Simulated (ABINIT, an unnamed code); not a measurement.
# Quasiparticle gap of RbHO (P2_1/m) in ABINIT

How does a plane-wave GW calculation on RbHO (P2_1/m) run from the first input to the gap?

Main program and level: ABINIT 10.8.3; LDA and many-body steps on it, plane waves.

This is a report of a sequence of runs, with most program output left out.

## (1) The starting structure

Symmetry: P2_1/m, No. 11, monoclinic system. Conventional cell: a = 4.172 Å, b = 4.156 Å, c = 5.952 Å, α = 90.00°, β = 104.16°, γ = 90.00°. Rb has 4 H at 2.78 to 3.17 Å and 6 O at 2.78 to 3.31 Å nearest. Nearest to H lie 3 O at 0.97 to 2.76 Å and 2 H at 2.26 Å and 4 Rb at 2.78 to 3.17 Å. Nearest to O lie 3 H at 0.97 to 2.76 Å and 6 Rb at 2.78 to 3.31 Å. Farther neighbours and most contacts between anions are not listed.

The cell and positions are those that the Materials Project relaxed with its own functionals (PBE, PBE+U or r2SCAN), kept fixed.

## (2) Ground state

This step: ABINIT 10.8.3; DFT, LDA, plane waves, norm-conserving pseudopotentials.

The ground-state density comes first.

Input file run.abi:

```
acell 3*1.0 Angstrom
rprim 
  4.172359117500 0.000000000000 0.000000000000
  0.000000000000 4.156202050000 0.000000000000
  -1.455681873500 0.000000000000 5.771725941300
ntypat 3
znucl 37 1 8
natom 6
typat 1 1 2 2 3 3
xred 
  0.173336760000 0.250000000000 0.288281310000
  0.826663240000 0.750000000000 0.711718690000
  0.477848900000 0.250000000000 0.922349690000
  0.522151100000 0.750000000000 0.077650310000
  0.329041530000 0.250000000000 0.769892590000
  0.670958470000 0.750000000000 0.230107410000
pp_dirpath "pseudos"
pseudos "Rb.upf, H.upf, O.upf"
ecut 36
ngkpt 6 6 4
nshiftk 1
shiftk 0 0 0
kptopt 1
chksymbreak 0
nband 23
occopt 1
tolvrs 1e-10
nstep 60
prtwf 0
optforces 0
optstress 0
indata_prefix "in"
outdata_prefix "out"
tmpdata_prefix "tmp"
```

Run with:

```
> OMP_NUM_THREADS=1 mpirun -n 4 abinit run.abi > log
```

Elapsed: 70 s, on 4 MPI ranks of Intel Xeon 6975P-C (Granite Rapids), shared host; peak memory 0.52 GiB.

This step gave:

| Property | Result |
| --- | --- |
| total energy | -2408.4418 eV |
| gap | 3.002 eV |
| k of the valence top | 0, 0, 0.5 |
| k of the conduction bottom | 0, 0, 0 |
| least direct gap | 3.062 eV |

The gap is indirect, with the least direct gap 0.06 eV higher.

## (3) Bands along the symmetry lines

Levels along a band path, at the cheap level, show where the edges lie and whether the meshes to come will hold them.

Input file run.abi:

```
acell 3*1.0 Angstrom
rprim 
  4.172359117500 0.000000000000 0.000000000000
  0.000000000000 4.156202050000 0.000000000000
  -1.455681873500 0.000000000000 5.771725941300
ntypat 3
znucl 37 1 8
natom 6
typat 1 1 2 2 3 3
xred 
  0.173336760000 0.250000000000 0.288281310000
  0.826663240000 0.750000000000 0.711718690000
  0.477848900000 0.250000000000 0.922349690000
  0.522151100000 0.750000000000 0.077650310000
  0.329041530000 0.250000000000 0.769892590000
  0.670958470000 0.750000000000 0.230107410000
pp_dirpath "pseudos"
pseudos "Rb.upf, H.upf, O.upf"
ecut 36
iscf -2
irdden 1
kptopt 0
nkpt 81
kpt 
  0.00000000 0.00000000 0.00000000
  0.00000000 0.06250000 0.00000000
  0.00000000 0.12500000 0.00000000
  0.00000000 0.18750000 0.00000000
  0.00000000 0.25000000 0.00000000
  0.00000000 0.31250000 0.00000000
  0.00000000 0.37500000 0.00000000
  0.00000000 0.43750000 0.00000000
  0.00000000 0.50000000 0.00000000
  0.00000000 0.50000000 0.06250000
  0.00000000 0.50000000 0.12500000
  0.00000000 0.50000000 0.18750000
  0.00000000 0.50000000 0.25000000
  0.00000000 0.50000000 0.31250000
  0.00000000 0.50000000 0.37500000
  0.00000000 0.50000000 0.43750000
  0.00000000 0.50000000 0.50000000
  0.00000000 0.43750000 0.50000000
  0.00000000 0.37500000 0.50000000
  0.00000000 0.31250000 0.50000000
  0.00000000 0.25000000 0.50000000
  0.00000000 0.18750000 0.50000000
  0.00000000 0.12500000 0.50000000
  0.00000000 0.06250000 0.50000000
  0.00000000 0.00000000 0.50000000
  0.00000000 0.00000000 0.43750000
  0.00000000 0.00000000 0.37500000
  0.00000000 0.00000000 0.31250000
  0.00000000 0.00000000 0.25000000
  0.00000000 0.00000000 0.18750000
  0.00000000 0.00000000 0.12500000
  0.00000000 0.00000000 0.06250000
  0.00000000 0.00000000 0.00000000
  -0.06250000 0.00000000 0.06250000
  -0.12500000 0.00000000 0.12500000
  -0.18750000 0.00000000 0.18750000
  -0.25000000 0.00000000 0.25000000
  -0.31250000 0.00000000 0.31250000
  -0.37500000 0.00000000 0.37500000
  -0.43750000 0.00000000 0.43750000
  -0.50000000 0.00000000 0.50000000
  -0.50000000 0.06250000 0.50000000
  -0.50000000 0.12500000 0.50000000
  -0.50000000 0.18750000 0.50000000
  -0.50000000 0.25000000 0.50000000
  -0.50000000 0.31250000 0.50000000
  -0.50000000 0.37500000 0.50000000
  -0.50000000 0.43750000 0.50000000
  -0.50000000 0.50000000 0.50000000
  -0.43750000 0.50000000 0.43750000
  -0.37500000 0.50000000 0.37500000
  -0.31250000 0.50000000 0.31250000
  -0.25000000 0.50000000 0.25000000
  -0.18750000 0.50000000 0.18750000
  -0.12500000 0.50000000 0.12500000
  -0.06250000 0.50000000 0.06250000
  0.00000000 0.50000000 0.00000000
  -0.06250000 0.50000000 0.00000000
  -0.12500000 0.50000000 0.00000000
  -0.18750000 0.50000000 0.00000000
  -0.25000000 0.50000000 0.00000000
  -0.31250000 0.50000000 0.00000000
  -0.37500000 0.50000000 0.00000000
  -0.43750000 0.50000000 0.00000000
  -0.50000000 0.50000000 0.00000000
  -0.50000000 0.43750000 0.00000000
  -0.50000000 0.37500000 0.00000000
  -0.50000000 0.31250000 0.00000000
  -0.50000000 0.25000000 0.00000000
  -0.50000000 0.18750000 0.00000000
  -0.50000000 0.12500000 0.00000000
  -0.50000000 0.06250000 0.00000000
  -0.50000000 0.00000000 0.00000000
  -0.43750000 0.00000000 0.00000000
  -0.37500000 0.00000000 0.00000000
  -0.31250000 0.00000000 0.00000000
  -0.25000000 0.00000000 0.00000000
  -0.18750000 0.00000000 0.00000000
  -0.12500000 0.00000000 0.00000000
  -0.06250000 0.00000000 0.00000000
  0.00000000 0.00000000 0.00000000
istwfk *1
nband 23
nbdbuf 2
tolwfr 1e-08
nstep 40
prtwf 0
prtvol 0
indata_prefix "in"
outdata_prefix "out"
tmpdata_prefix "tmp"
```

The job ended after 42 s (4 MPI ranks; peak memory 0.52 GiB).

This step gave:

```yaml
gap: 3.002 eV
k_of_the_valence_top: 0, 0, 0.5
k_of_the_conduction_bottom: 0, 0, 0
least_direct_gap: 3.062 eV
```

The gap is 3.002 eV, as in the run before at this level.

The electronic bands at the labelled points (eV, zero at the top of the highest filled band):

| point | band 13 | band 14 | band 15 | band 16 | band 17 | band 18 | band 19 | band 20 |
| --- | --- | --- | --- | --- | --- | --- | --- | --- |
| Γ | -0.38 | -0.34 | -0.15 | -0.06 | 3.00 | 5.06 | 6.92 | 7.40 |
| halfway | -0.65 | -0.57 | -0.45 | -0.32 | 4.08 | 5.78 | 6.40 | 7.10 |
| Z | -0.91 | -0.91 | -0.53 | -0.53 | 5.67 | 5.67 | 6.45 | 6.45 |
| halfway | -0.92 | -0.92 | -0.55 | -0.55 | 5.83 | 5.83 | 6.74 | 6.74 |
| D | -0.92 | -0.92 | -0.58 | -0.58 | 5.97 | 5.97 | 7.10 | 7.10 |
| halfway | -0.76 | -0.50 | -0.43 | -0.42 | 5.24 | 6.01 | 6.20 | 6.58 |
| B | -0.48 | -0.34 | -0.31 | 0.00 | 4.62 | 5.23 | 5.36 | 6.30 |
| halfway | -0.43 | -0.37 | -0.21 | -0.03 | 3.60 | 5.20 | 6.28 | 6.67 |
| Γ | -0.38 | -0.34 | -0.15 | -0.06 | 3.00 | 5.06 | 6.92 | 7.40 |
| halfway | -0.83 | -0.59 | -0.46 | -0.22 | 4.26 | 5.82 | 6.58 | 6.99 |
| A | -1.15 | -0.80 | -0.76 | -0.37 | 5.63 | 5.88 | 6.50 | 7.20 |
| halfway | -0.85 | -0.60 | -0.55 | -0.29 | 5.77 | 6.15 | 6.44 | 6.74 |
| E | -0.46 | -0.46 | -0.31 | -0.31 | 6.19 | 6.19 | 6.25 | 6.25 |
| halfway | -0.61 | -0.61 | -0.48 | -0.48 | 5.69 | 5.69 | 6.75 | 6.75 |
| Z | -0.91 | -0.91 | -0.53 | -0.53 | 5.67 | 5.67 | 6.45 | 6.45 |
| halfway | -0.63 | -0.63 | -0.40 | -0.40 | 5.53 | 5.53 | 6.53 | 6.53 |
| C2 | -0.39 | -0.39 | -0.24 | -0.24 | 5.21 | 5.21 | 6.87 | 6.87 |
| halfway | -0.63 | -0.57 | -0.54 | -0.24 | 5.35 | 5.85 | 6.53 | 6.54 |
| Y2 | -0.81 | -0.80 | -0.78 | -0.35 | 5.53 | 6.05 | 6.57 | 6.66 |
| halfway | -0.64 | -0.58 | -0.47 | -0.21 | 4.09 | 5.93 | 6.67 | 7.23 |
| Γ | -0.38 | -0.34 | -0.15 | -0.06 | 3.00 | 5.06 | 6.92 | 7.40 |

## (4) Empty states on the mesh, 2×2×2 mesh, 71 bands

The sums over transitions need many empty states on a uniform mesh; this step solves for them.

Input file run.abi:

```
acell 3*1.0 Angstrom
rprim 
  4.172359117500 0.000000000000 0.000000000000
  0.000000000000 4.156202050000 0.000000000000
  -1.455681873500 0.000000000000 5.771725941300
ntypat 3
znucl 37 1 8
natom 6
typat 1 1 2 2 3 3
xred 
  0.173336760000 0.250000000000 0.288281310000
  0.826663240000 0.750000000000 0.711718690000
  0.477848900000 0.250000000000 0.922349690000
  0.522151100000 0.750000000000 0.077650310000
  0.329041530000 0.250000000000 0.769892590000
  0.670958470000 0.750000000000 0.230107410000
pp_dirpath "pseudos"
pseudos "Rb.upf, H.upf, O.upf"
ecut 36
ngkpt 2 2 2
nshiftk 1
shiftk 0 0 0
kptopt 1
chksymbreak 0
iscf -2
irdden 1
istwfk *1
nband 71
nbdbuf 6
tolwfr 1e-09
nstep 60
prtvol 0
indata_prefix "in"
outdata_prefix "out"
tmpdata_prefix "tmp"
```

Run time: 18 s. Hardware: 4 MPI ranks; peak memory 0.4 GiB.

Numbers from this step:

| Quantity | Value |
| --- | --- |
| gap | 3.002 eV |
| k of the valence top | 0, 0, 0.5 |
| k of the conduction bottom | 0, 0, 0 |
| least direct gap | 3.062 eV |
| k points computed | 8 |
| lowest point of the top converged band, above the valence top | 31.35 eV |

On this mesh the gap is 3.002 eV.

## (5) Screening, 2×2×2 mesh, 65 bands, screening to 98 eV

The RPA dielectric matrix is built and inverted for each q.

This step: RPA screening on LDA, plane waves, norm-conserving pseudopotentials.

Changes to run.abi since step 4:

```diff
@@ -24,10 +24,11 @@
 chksymbreak 0
-iscf -2
-irdden 1
 istwfk *1
-nband 71
-nbdbuf 6
-tolwfr 1e-09
-nstep 60
-prtvol 0
+occopt 1
+irdwfk 1
+optdriver 3
+nband 65
+ecuteps 3.6
+inclvkb 2
+awtr 1
+symchi 1
 indata_prefix "in"
```

Elapsed: 14 s, on 4 MPI ranks; peak memory 0.94 GiB.

Numbers from this step:

```
ε∞ with local fields, on this mesh, along the program's q direction : 2.532
the same without local fields                                       : 2.857
plasma frequency                                                    : 21.00 eV
plane waves in the screening matrix                                 : 227
```

Local fields lower ε∞ by 11 %. On a Γ-centred mesh this coarse the value itself is usually too large, while a short band sum pulls it down.

## (6) Self-energy, 2×2×2 mesh, 65 bands, screening to 98 eV

The self-energy is evaluated for the states that the input lists, and the levels follow from it, in one-shot runs by the linearised quasiparticle equation.

This step: G0W0 on LDA, plane waves, norm-conserving pseudopotentials.

Changes to run.abi since step 5:

```diff
@@ -27,8 +27,17 @@
 irdwfk 1
-optdriver 3
+optdriver 4
 nband 65
+gwcalctyp 0
+ecutsigx 36
+symsigma 1
+nkptgw 2
+kptgw 
+  0.0000000000 0.0000000000 0.5000000000
+  0.0000000000 0.0000000000 0.0000000000
+bdgw 
+  15 18
+  15 18
 ecuteps 3.6
-inclvkb 2
-awtr 1
-symchi 1
+irdscr 1
+ppmodel 1
 indata_prefix "in"
```

The job ended after 4.8 s (4 MPI ranks; peak memory 0.73 GiB).

Numbers from this step:

```
G0W0 gap on the points computed              : 5.515 eV
starting gap on the mesh                     : 3.002 eV
k of the valence top                         : 0, 0, 0.5
k of the conduction bottom                   : 0, 0, 0
Z at the valence top                         : 0.791
Z at the conduction bottom                   : 0.872
least direct G0W0 gap on the computed points : 5.584 eV
```

The gap on the mesh goes from 3.00 eV to 5.51 eV, a correction of +2.51 eV.

Limits: finite bands, cutoff and mesh; no spin-orbit coupling; coarse k mesh. v1 is the top filled band, c1 the lowest empty one. Levels before and after the correction, in eV, zero at the valence-band top of each column:

|  | conduction bottom | valence top |
| --- | --- | --- |
| Kohn-Sham | 3.00 | 0.00 |
| G0W0 | 5.51 | 0.00 |

|  | level | energy (eV) |
| --- | --- | --- |
| Kohn-Sham | (0 0 0.5) v2 | -0.315 |
| Kohn-Sham | (0 0 0.5) v1 | 0.000 |
| Kohn-Sham | (0 0 0.5) c1 | 4.617 |
| Kohn-Sham | (0 0 0.5) c2 | 5.231 |
| Kohn-Sham | Γ v2 | -0.150 |
| Kohn-Sham | Γ v1 | -0.060 |
| Kohn-Sham | Γ c1 | 3.002 |
| Kohn-Sham | Γ c2 | 5.060 |
| G0W0 | (0 0 0.5) v2 | -0.382 |
| G0W0 | (0 0 0.5) v1 | 0.000 |
| G0W0 | (0 0 0.5) c1 | 7.374 |
| G0W0 | (0 0 0.5) c2 | 7.817 |
| G0W0 | Γ v2 | -0.196 |
| G0W0 | Γ v1 | -0.069 |
| G0W0 | Γ c1 | 5.515 |
| G0W0 | Γ c2 | 7.739 |

## (7) Where the time went

Times are wall times on 4 MPI ranks of Intel Xeon 6975P-C (Granite Rapids), shared host, good to a factor of about two.

| step | time | share | memory (GiB) |
| --- | --- | --- | --- |
| ground state | 70 s | 47 % | 0.52 |
| bands along the symmetry lines | 42 s | 28 % | 0.52 |
| empty states on the mesh | 18 s | 12 % | 0.4 |
| screening | 14 s | 9 % | 0.94 |
| self-energy | 4.8 s | 3 % | 0.73 |

## (8) Results

| Quantity | Value |
| --- | --- |
| LDA gap | 3.00 eV, indirect |
| G0W0 gap on the mesh | 5.51 eV |
| GW settings | 2×2×2 mesh, 65 bands, screening to 98 eV, Godby-Needs plasmon pole |
| known limits | not at the basis limit; no spin-orbit coupling; coarse k mesh |

G0W0 moves the gap on the mesh from 3.00 eV to 5.51 eV (+2.51 eV), with Z of 0.79 and 0.87 at the edges. Local fields lower the RPA ε∞ on this mesh from 2.86 to 2.53; a Γ-centred mesh this coarse tends to raise both, most where the direct gap is narrow, while a short band sum lowers them. Only 2 of the mesh's irreducible points were corrected, so a valley elsewhere could overtake. The dearest step here is «ground state». Bands and cutoff are finite, so the gap is not at the basis limit. The miss can reach some tenths of an eV and take either sign; the mesh is an error of its own. In the G0W0 run levels were corrected at 2 k points alone, so a gap called «on the mesh» is the least over those, and an edge elsewhere would be missed. The 2×2×2 mesh is coarse for this cell, which bears on the long-range parts of exchange and screening. The many-body steps are scalar-relativistic: spin-orbit coupling is not in them.

[Paths, hosts, dates, memory and timing lines, banners, echoed tables and standing remarks are left out of the program output.]

[Logs are printed without paths, hosts, clocks, repeated set-up lines and the standing remarks that a program may print on its own settings, such as how far it seeks lower states.]

[Runs of the session that timed out or met a known fault of the program may be left out.]

[Hosts, paths, dates, database ids (printed as entryN), source tags and the programs' standing remarks are cut or masked in the printed files.]

[G0W0 gaps are taken among the corrected bands and points alone; a level outside them can change the order at an edge.]

[Where the unnamed code stands beside ABINIT at settings called matched, ABINIT's density can come from a denser mesh and the files from another edition; pairs whose starting gaps differed by over 0.03 eV were left out, so agreement reads better than it is.]
